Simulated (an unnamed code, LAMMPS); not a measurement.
# Convergence of a linear-scaling basis for ionic liquid EMIM+ FSI- at 400 K (196 atoms)

Aim: test how closely localised support functions follow the reference on ionic liquid EMIM+ FSI- at 400 K (196 atoms), and at what cost. A setting counts as converged where the r.m.s. difference of forces stays under 1 % of the r.m.s. force.

Main program and level: unnamed code; Kohn-Sham DFT, PBE+D3(BJ), PAW (set soft_2), plane waves.

## (1) The structure

The cell holds 196 atoms: 42 C, 21 N, 77 H, 14 S, 28 O and 14 F. Its edges and angles: a = 13.291 Å, b = 13.291 Å, c = 13.291 Å, α = 90.0°, β = 90.0°, γ = 90.0°. 7 EMIM+, 7 FSI- placed at random, at 1.44 g/cm³; overlaps pushed apart, then 10 ps at 700 K with MMFF94 bonds, angles, torsions, charges and radii (Halgren, J. Comput. Chem. 17, 490 (1996)) in harmonic and 12-6 forms; charges of ions scaled by 0.8. Snapshot after 30 ps at 400 K and fixed volume.

Before any run, some limits are plain. The network of contacts between molecules at the start is that of the classical potential that made the cell, and needn't be the one that DFT or experiment would give. The density was typed from a rule of thumb and may lie off the real one at this temperature. Sampling is at Γ alone, for a cell whose shortest periodic width is 13 Å.

## (2) How the cell was made

A classical potential supplies the starting structure, since it reaches far longer times than DFT.

This step: classical MD, MMFF94 bonds, angles, torsions, charges and radii (Halgren, J. Comput. Chem. 17, 490 (1996)) in harmonic and 12-6 forms; charges of ions scaled by 0.8 (LAMMPS 22 Jul 2025 - Update 4).

Contents of in.lmp:

```
# ionic liquid EMIM+ FSI-
units real
atom_style full
boundary p p p
bond_style harmonic
angle_style harmonic
dihedral_style opls
improper_style harmonic
special_bonds lj 0 0 0.5 coul 0 0 0.75
read_data data.lmp
neigh_modify delay 0 every 1 check yes one 4000
comm_modify cutoff 12.0
timestep 0.5
thermo_style custom step time temp pe press density
thermo_modify norm yes
# push overlapping molecules apart
pair_style soft 2.6
pair_coeff * * 0.0
variable a equal ramp(1,60)
fix ad all adapt 1 pair soft a * * v_a
velocity all create 700 218615 mom yes dist gaussian
fix lim all nve/limit 0.03
fix lan all langevin 700 700 50 218616 zero yes
thermo 1000
run 3000 post no
unfix ad
pair_style lj/cut/coul/long 9.0
pair_modify mix arithmetic tail yes
pair_coeff 1 1 0.0678 3.3680   # C
pair_coeff 2 2 0.0721 3.1460   # N
pair_coeff 3 3 0.0678 3.5860   # C
pair_coeff 4 4 0.0678 3.3270   # C
pair_coeff 5 5 0.0216 2.5400   # H
pair_coeff 6 6 0.0721 3.5530   # N
# [... 21 lines left out ...]
compute msd all msd com yes
thermo 7500
fix md all nvt temp 400 400 100
run 30000 post no
print "== T400: mean square displacement over the hold $(c_msd[4]:%.2f) A^2"
unfix md
uncompute msd
write_dump all custom T400.dump id type xs ys zs modify sort id
```

Started as:

```console
> lmp -in in.lmp -log none -nocite
```

Numbers of over 12 decimals in the logs are rounded to 6 here.

Output:

```text
LAMMPS (22 Jul 2025 - Update 4)
Reading data file ...
  orthogonal box = (0 0 0) to (13.29132 13.29132 13.29132)
  196 atoms
  orthogonal box = (0 0 0) to (13.29132 13.29132 13.29132)
  189 bonds
  322 angles
  245 dihedrals
  35 impropers
   Step          Time           Temp          PotEng         Press         Density
         0   0              700            0.56392521    -2989.3891      1.4419993
      1000   500            631.67476      2.1901232      24454.585      1.4419993
      2000   1000           634.1474       2.0762698      3085.9663      1.4419993
      3000   1500           656.57144      1.9731892      16700.65       1.4419993
PPPM initialization ...
  G vector (1/distance) = 0.2975033
  grid = 8 8 8
  estimated relative force accuracy = 2.9726573e-05
   Step          Time           Temp          PotEng         Press         Density
[... 14 lines left out ...]
      2000   1000           598.25887     -0.97558851     8454.4038      1.4419993
   Step          Time           Temp          PotEng         Press         Density
      2000   1000           598.25887     -0.97558851     8454.4038      1.4419993
[... 5 lines left out ...]
   Step          Time           Temp          PotEng         Press         Density
[... 4 lines left out ...]
   Step          Time           Temp          PotEng         Press         Density
[... 2 lines left out ...]
     30000   29000          390.59279     -1.9572731     -3679.117       1.4419993
     37500   36500          413.24414     -2.0295765     -1695.8398      1.4419993
     45000   44000          388.98356     -1.8928157     -6770.3923      1.4419993
     47000   46000          414.46268     -1.8634361      12303.405      1.4419993
== T400: mean square displacement over the hold 9.22 A^2
```

The input also reads data.lmp (atoms, bonds and types; not printed here).

## (3) Plane-wave single point

The first run uses the default basis; a harder plane-wave run follows as the reference for the support functions.

Contents of input.yaml:

```yaml
crystal:
  lattice:
    - [13.29132, 0.0, 0.0]
    - [0.0, 13.29132, 0.0]
    - [0.0, 0.0, 13.29132]
  atoms:
    - { symbol: C, position: [0.91779, 0.88575, 0.59831] }
    - { symbol: C, position: [0.87023, 0.83069, 0.68518] }
    - { symbol: "N", position: [0.85564, 0.72693, 0.66357] }
    - { symbol: C, position: [0.76191, 0.68021, 0.66353] }
    - { symbol: C, position: [0.78274, 0.58096, 0.64928] }
    - { symbol: "N", position: [0.88477, 0.56963, 0.64562] }
    - { symbol: C, position: [0.94006, 0.47664, 0.66205] }
    - { symbol: C, position: [0.92789, 0.65954, 0.65944] }
    - { symbol: H, position: [0.86736, 0.88123, 0.53212] }
    - { symbol: H, position: [0.94348, 0.96085, 0.61967] }
    - { symbol: H, position: [0.98531, 0.8421, 0.57717] }
    - { symbol: H, position: [0.80362, 0.86209, 0.7138] }
    - { symbol: H, position: [0.92196, 0.84429, 0.74934] }
    - { symbol: H, position: [0.6932, 0.73086, 0.66182] }
    - { symbol: H, position: [0.73515, 0.51528, 0.6438] }
    - { symbol: H, position: [0.98895, 0.46134, 0.60208] }
    - { symbol: H, position: [0.98723, 0.49761, 0.72261] }
    - { symbol: H, position: [0.88799, 0.41223, 0.67787] }
    - { symbol: H, position: [0.00324, 0.67178, 0.68621] }
    - { symbol: C, position: [0.34199, 0.49285, 0.95219] }
    - { symbol: C, position: [0.28016, 0.40688, 0.9941] }
    - { symbol: "N", position: [0.30798, 0.30571, 0.98298] }
    - { symbol: C, position: [0.32947, 0.24203, 0.06205] }
    - { symbol: C, position: [0.40124, 0.17757, 0.02259] }
    - { symbol: "N", position: [0.40321, 0.19648, 0.91908] }
    - { symbol: C, position: [0.45819, 0.1375, 0.84414] }
    - { symbol: C, position: [0.339, 0.26784, 0.89426] }
    - { symbol: H, position: [0.41738, 0.47995, 0.92058] }
    - { symbol: H, position: [0.29022, 0.54089, 0.90802] }
    - { symbol: H, position: [0.36767, 0.53474, 0.02157] }
    - { symbol: H, position: [0.20836, 0.41168, 0.96308] }
    - { symbol: H, position: [0.27035, 0.41528, 0.0724] }
    [... 158 atom lines left out ...]
    - { symbol: O, position: [0.37986, 0.39643, 0.68805] }
    - { symbol: F, position: [0.48778, 0.52606, 0.63929] }
    - { symbol: S, position: [0.21647, 0.58329, 0.61797] }
    - { symbol: O, position: [0.15762, 0.49038, 0.61318] }
    - { symbol: O, position: [0.19685, 0.66599, 0.54458] }
    - { symbol: F, position: [0.16217, 0.6323, 0.714] }
kpoints:
  mp_grid: { grid: [1, 1, 1] }
hamiltonian:
  xc: pbe
  dispersion: d3bj
scf:
  occupations: { method: fixed }
output:
  forces: true
  stress: true
  populations: true
  dos:
    method: { smearing: { sigma: 0.1 } }
    de: 0.1
    projected: { site_lists: { C: [C], F: [F], H: [H], "N": ["N"], O: [O] } }
  eigenvalues: true
  write_density: true
  write_potential: true
  volumetric_format: npy
```

Started as:

```console
> dft run input.yaml --threads 8 --pin off --max-ram 15872MiB --backend cpu --events-out ev --progress --plain --runs-dir out
```

Output:

```text
Engine: dft, x86_64-unknown-linux-gnu
Pseudopotentials: kind: paw
Pseudopotential: C, paw, valence charge 4, recommended cutoff 420 eV (normal), C.paw
Pseudopotential: N, paw, valence charge 5, recommended cutoff 420 eV (normal), N.paw
Pseudopotential: H, paw, valence charge 1, recommended cutoff 420 eV (normal), H.paw
Pseudopotential: S, paw, valence charge 6, recommended cutoff 420 eV (normal), S.paw
Pseudopotential: O, paw, valence charge 6, recommended cutoff 420 eV (normal), O.paw
Pseudopotential: F, paw, valence charge 7, recommended cutoff 420 eV (normal), F.paw
[... 5 lines on functional and potentials left out ...]
Crystal: 196 atoms, lattice volume = 2348.034 Å³
Basis set: ecut = 420 eV, 45961 PW (Γ), exchange–correlation on 180×180×180 points (8 copies of the dense FFT grid, shifted against one another)
Bands: 546, of which v1, the nominal top of the filled ones, is band 350 counted from 1 (349 counted from 0)
Symmetry: 1 space group operations
Space group: P1 (ITA 1), of the structure as read, at distance tolerance 1.3e-4 Å
k-points: 1
[... 13 lines on functional and potentials left out ...]
Initial density: superposition of atomic densities (neutral atoms: chi_scale 0, normalization atom), corrected by the library's trained network
Initial wavefunctions: pseudopotential atomic-orbital guess
Functional: x = pbe(κ = 0.804, μ = 0.219515), c = pbe(β = 0.066725)
SCF iter   1: F=—  HF=-59641.036476 eV  |F-HF|=—  |Δ(HF+E_count)|=         —  Δρ=6.04e-3  dr2=1.10e0  ethr=1.77e-3  ⟨swp⟩=4.0  Hψ=2078  notcnv=0  defer=193
preconditioner: auto → Resta (q_TF=auto, 2.230 Å⁻¹)  ε∞=2.6  [insulator: Δε(μ)=3.635 eV  Ē_g=15.949 eV  n_scr=460 (ndim 8)  ℏωp=19.9 eV  f_vac=0.274  ε∞_Penn≈2.6]
SCF iter   2: F=—  HF=-59640.717022 eV  |F-HF|=—  |Δ(HF+E_count)|=   3.19e-1  Δρ=2.98e-3  dr2=2.27e-1  ethr=1.58e-4  ⟨swp⟩=2.0  Hψ=889  notcnv=0  defer=194
SCF iter   3: F=—  HF=-59640.719387 eV  |F-HF|=—  |Δ(HF+E_count)|=   2.36e-3  Δρ=1.43e-3  dr2=6.71e-2  ethr=3.24e-5  ⟨swp⟩=2.0  Hψ=689  notcnv=0  defer=194
SCF iter   4: F=—  HF=-59640.710772 eV  |F-HF|=—  |Δ(HF+E_count)|=   8.61e-3  Δρ=6.01e-4  dr2=1.01e-2  ethr=9.59e-6  ⟨swp⟩=2.0  Hψ=684  notcnv=0  defer=194
SCF iter   5: F=—  HF=-59640.709334 eV  |F-HF|=—  |Δ(HF+E_count)|=   1.44e-3  Δρ=3.27e-4  dr2=2.58e-3  ethr=1.45e-6  ⟨swp⟩=2.0  Hψ=955  notcnv=0  defer=194
SCF iter   6: F=—  HF=-59640.708996 eV  |F-HF|=—  |Δ(HF+E_count)|=   3.38e-4  Δρ=9.39e-5  dr2=2.53e-4  ethr=3.69e-7  ⟨swp⟩=2.0  Hψ=681  notcnv=0  defer=192
SCF iter   7: F=—  HF=-59640.708980 eV  |F-HF|=—  |Δ(HF+E_count)|=   1.62e-5  Δρ=4.50e-5  dr2=4.68e-5  ethr=3.62e-8  ⟨swp⟩=2.0  Hψ=670  notcnv=0  defer=192
SCF iter   8: F=—  HF=-59640.709059 eV  |F-HF|=—  |Δ(HF+E_count)|=   7.88e-5  Δρ=1.95e-5  dr2=8.05e-6  ethr=6.69e-9  ⟨swp⟩=2.0  Hψ=703  notcnv=0  defer=192
SCF iter   9: F=—  HF=-59640.709059 eV  |F-HF|=—  |Δ(HF+E_count)|=   4.64e-7  Δρ=7.21e-6  dr2=1.27e-6  ethr=1.15e-9  ⟨swp⟩=2.0  Hψ=680  notcnv=0  defer=192
SCF iter  10: F=—  HF=-59640.709059 eV  |F-HF|=—  |Δ(HF+E_count)|=   1.62e-7  Δρ=3.06e-6  dr2=2.27e-7  ethr=1.81e-10  ⟨swp⟩=2.0  Hψ=673  notcnv=0  defer=192
SCF iter  11: F=-59640.709059 eV  HF=-59640.709059 eV  |F-HF|=9.23e-9  |Δ(HF+E_count)|=   1.29e-8  Δρ=1.18e-6  dr2=3.49e-8  ethr=1.43e-11  ⟨swp⟩=20.0  Hψ=5256  notcnv=0
SCF 1 converged in 11 iterations: F = -59640.709059 eV  dr2 = 3.49e-8
  greatest PAW one-centre occupation: 0.937 electrons in one spin orbital (limit 2), on the F atom at site 146 (counted from 0), in its partial waves of l = 0
WARN: The input density's exchange-correlation potential varies sharply where the density is thin. Do not read a vacuum level from v_tot or v_xc, or from such a field of the output density. On a cell that repeats whose density bears no net charge and no dipole along the vacuum's axis use v_es (v_loc + v_h of the components); [...]
SCF converged after 11 iterations
Free energy (F): -59640.709059 eV
Harris-Foulkes:  -59640.709059 eV  (|F-HF|=9.23e-9)
Internal energy: -59640.709059 eV  (E = F + TS)
E sigma→0 (E₀):  -59640.709059 eV
Fermi energy:    0.245456 eV
--- Per-component energies (eV) ---
  E_band       = -5858.854287
  E_kinetic    = 17187.009863
  E_local      = -61335.011269  (includes V_loc(G=0)·N_el)
  E_nonlocal   = 4988.165328
  E_hartree    = 23184.452186
  E_xc         = -8516.769642
  E_vxc        = -10291.149448  (∫ρ·V_xc dr)
  E_paw        = -22557.426251  (= ΣΔE_a)
  E_vpaw       = -2776.764992  (= ΣTr[D̂ρ^β])
  E_aug_tail   = -0.006300  (compensation charges beyond the density's cutoff)
  E_ewald      = -12578.787589
  E_disp       = -12.335385  (pairwise vdW)
  E_smearing   = -0.000000  (= −TS)
  E_closure    = -0.000000  (closes the sum)
  Σ components = -59640.709059   (vs F -59640.709059, Δ=0.00e0)
--- Forces (eV/Å), atoms counted from 1 ---
  atom   1  C      0.25402980    -0.84534715    -0.83836069
  atom   2  C      2.04713749     1.39697367     0.69333955
  atom   3  N     -1.10925491     0.22694140     0.99382055
  atom   4  C     -0.53416312     1.52873536    -0.88709791
  atom   5  C     -1.00506725    -0.69125980    -0.15965056
  atom   6  N     -0.06668737    -0.13361847     0.37321194
  atom   7  C     -1.62374215    -0.33374132     0.42934313
  atom   8  C      0.34286621    -0.39417690    -0.00428584
  atom   9  H      0.24865842     0.61152861     0.21990931
  atom  10  H     -0.33408249     0.10788818    -0.24659286
  atom  11  H      0.03981341     0.26011060    -0.00761731
  atom  12  H     -1.60396032     0.56209813     0.05415610
  atom  13  H     -0.07070449    -0.79472308    -0.03808864
  atom  14  H      1.02033110    -1.27557897     0.16137029
[...]
atom 195  O      0.73673177    -2.46956455     1.02389303
  atom 196  F     -0.33863426     0.48210963     1.11943005
  max |Σ_I F_I| component: 6.06e-5 eV/Å
--- Stress (GPa, compression-positive) ---
        3.442274       0.347280      -0.029041
        0.347279       3.879365       0.244797
       -0.029041       0.244797       2.451911
  P = ⅓ Tr σ = 3.2579 GPa (32.579 kbar)
--- Band table (eV) ---
  k-point 0: bands = ["-25.9698", "-25.9407", "-25.7126", "-25.5471", [... 530 levels ...], "10.9133", "10.9409", "10.9805", "11.0046", "11.0363", "11.1066", "11.1255", "11.1330", "11.1601", "11.1793", "11.2076", "11.2330"]
--- Löwdin populations: 196 sites ---
  site symbol       q [e]
     0      C      4.4347
     1      C      4.1798
     2      N      4.9315
[...]
195      F      7.4303
  spilling = 0.017794 (of n_electrons = 700.000000)
```

Wall time 20 s (8 threads of Intel Xeon 6975P-C (Granite Rapids), shared host); peak memory 3.6 GiB; 2.2 min of CPU time.

The program notes that the exchange-correlation potential is rough where the density is thin.

Read from the output:

| Quantity | Value |
| --- | --- |
| free energy | -59640.7091 eV |
| free energy per atom | -304.2893 eV/atom |
| SCF cycles | 11 |
| pressure | 3.258 GPa |
| r.m.s. force component | 1.144 eV/Å |
| longest force | 5.821 eV/Å |
| Fermi energy | 0.2455 eV |
| gap (highest filled to lowest empty level) | 3.25 eV |
| spilling of the projection | 0.01779 |

The r.m.s. force component of 1.1 eV/Å and the pressure of 3.3 GPa set the scale for the differences below.

## (4) Plane waves at 750 eV (750 eV)

A harder cutoff gives the support functions a reference with less basis error.

input.yaml, the sections that differ from step 3:

```yaml
output:
  forces: true
  eigenvalues: true
basis:
  ecutwfc: "750 eV"
# crystal, kpoints, hamiltonian, scf: as in step 3
```

Output:

```text
[...]
Crystal: 196 atoms, lattice volume = 2348.034 Å³
Basis set: ecut = 750 eV, 109127 PW (Γ), exchange–correlation on 240×240×240 points (8 copies of the dense FFT grid, shifted against one another)
Bands: 546, of which v1, the nominal top of the filled ones, is band 350 counted from 1 (349 counted from 0)
Symmetry: 1 space group operations
[...]
k-points: 1
[...]
SCF iter   1: F=—  HF=-59641.816937 eV  |F-HF|=—  |Δ(HF+E_count)|=         —  Δρ=6.14e-3  dr2=1.11e0  ethr=1.77e-3  ⟨swp⟩=4.0  Hψ=2078  notcnv=0  defer=193
[...]
SCF iter   3: F=—  HF=-59641.494267 eV  |F-HF|=—  |Δ(HF+E_count)|=   1.30e-5  Δρ=1.45e-3  dr2=6.76e-2  ethr=3.27e-5  ⟨swp⟩=2.0  Hψ=689  notcnv=0  defer=54
automatic band count: iteration 3 solves 406 bands in place of 546: the levels show a gap, and the empty bands left out lie too high to hold charge; the band table lists the bands solved (type scf.n_extra_bands for more)
SCF iter   4: F=—  HF=-59641.485258 eV  |F-HF|=—  |Δ(HF+E_count)|=   9.01e-3  Δρ=6.00e-4  dr2=1.01e-2  ethr=9.66e-6  ⟨swp⟩=3.0  Hψ=686  notcnv=0  defer=54
SCF iter   5: F=—  HF=-59641.483862 eV  |F-HF|=—  |Δ(HF+E_count)|=   1.40e-3  Δρ=3.29e-4  dr2=2.59e-3  ethr=1.44e-6  ⟨swp⟩=2.0  Hψ=795  notcnv=0  defer=54
[...]
SCF iter  10: F=—  HF=-59641.483638 eV  |F-HF|=—  |Δ(HF+E_count)|=   1.80e-7  Δρ=3.00e-6  dr2=2.17e-7  ethr=1.68e-10  ⟨swp⟩=2.0  Hψ=703  notcnv=0  defer=52
SCF iter  11: F=-59641.483638 eV  HF=-59641.483638 eV  |F-HF|=6.79e-9  |Δ(HF+E_count)|=   1.12e-8  Δρ=1.12e-6  dr2=3.11e-8  ethr=1.43e-11  ⟨swp⟩=15.0  Hψ=2029  notcnv=0
SCF 1 converged in 11 iterations: F = -59641.483638 eV  dr2 = 3.11e-8
[...]
SCF converged after 11 iterations
Free energy (F): -59641.483638 eV
[...]
Internal energy: -59641.483638 eV  (E = F + TS)
E sigma→0 (E₀):  -59641.483638 eV
Fermi energy:    0.245405 eV
[...]
Σ components = -59641.483638   (vs F -59641.483638, Δ=0.00e0)
--- Forces (eV/Å), atoms counted from 1 ---
  atom   1  C      0.25988568    -0.84139811    -0.84640938
  atom   2  C      2.04280683     1.40001777     0.70527089
  atom   3  N     -1.10782471     0.22399525     0.99318429
  atom   4  C     -0.53948203     1.53212574    -0.88774344
[...]
atom 196  F     -0.33900438     0.48150587     1.11883496
  max |Σ_I F_I| component: 6.53e-5 eV/Å
--- Band table (eV) ---
[...]
```

Wall time 20 s (8 threads); peak memory 7.4 GiB.

Forces differ from the reference by 4.1 meV/Å r.m.s., 0.36 % of their size, within a tolerance of 1 %; the energy by -4.0 meV/atom.

(Part 1 of 4 ends here.)

[Logs are printed without paths, hosts, clocks, repeated set-up lines and the standing remarks that a program may print on its own settings, such as how far it seeks lower states.]

[Hosts, paths, dates, database ids (printed as entryN), source tags and the programs' standing remarks are cut or masked in the printed files.]

[The MMFF94 radii named for the starting cell were scaled by 0.96; in molecules described by MMFF94, hydrogen bound to N, O or S took a small fixed 12-6 site in their place.]
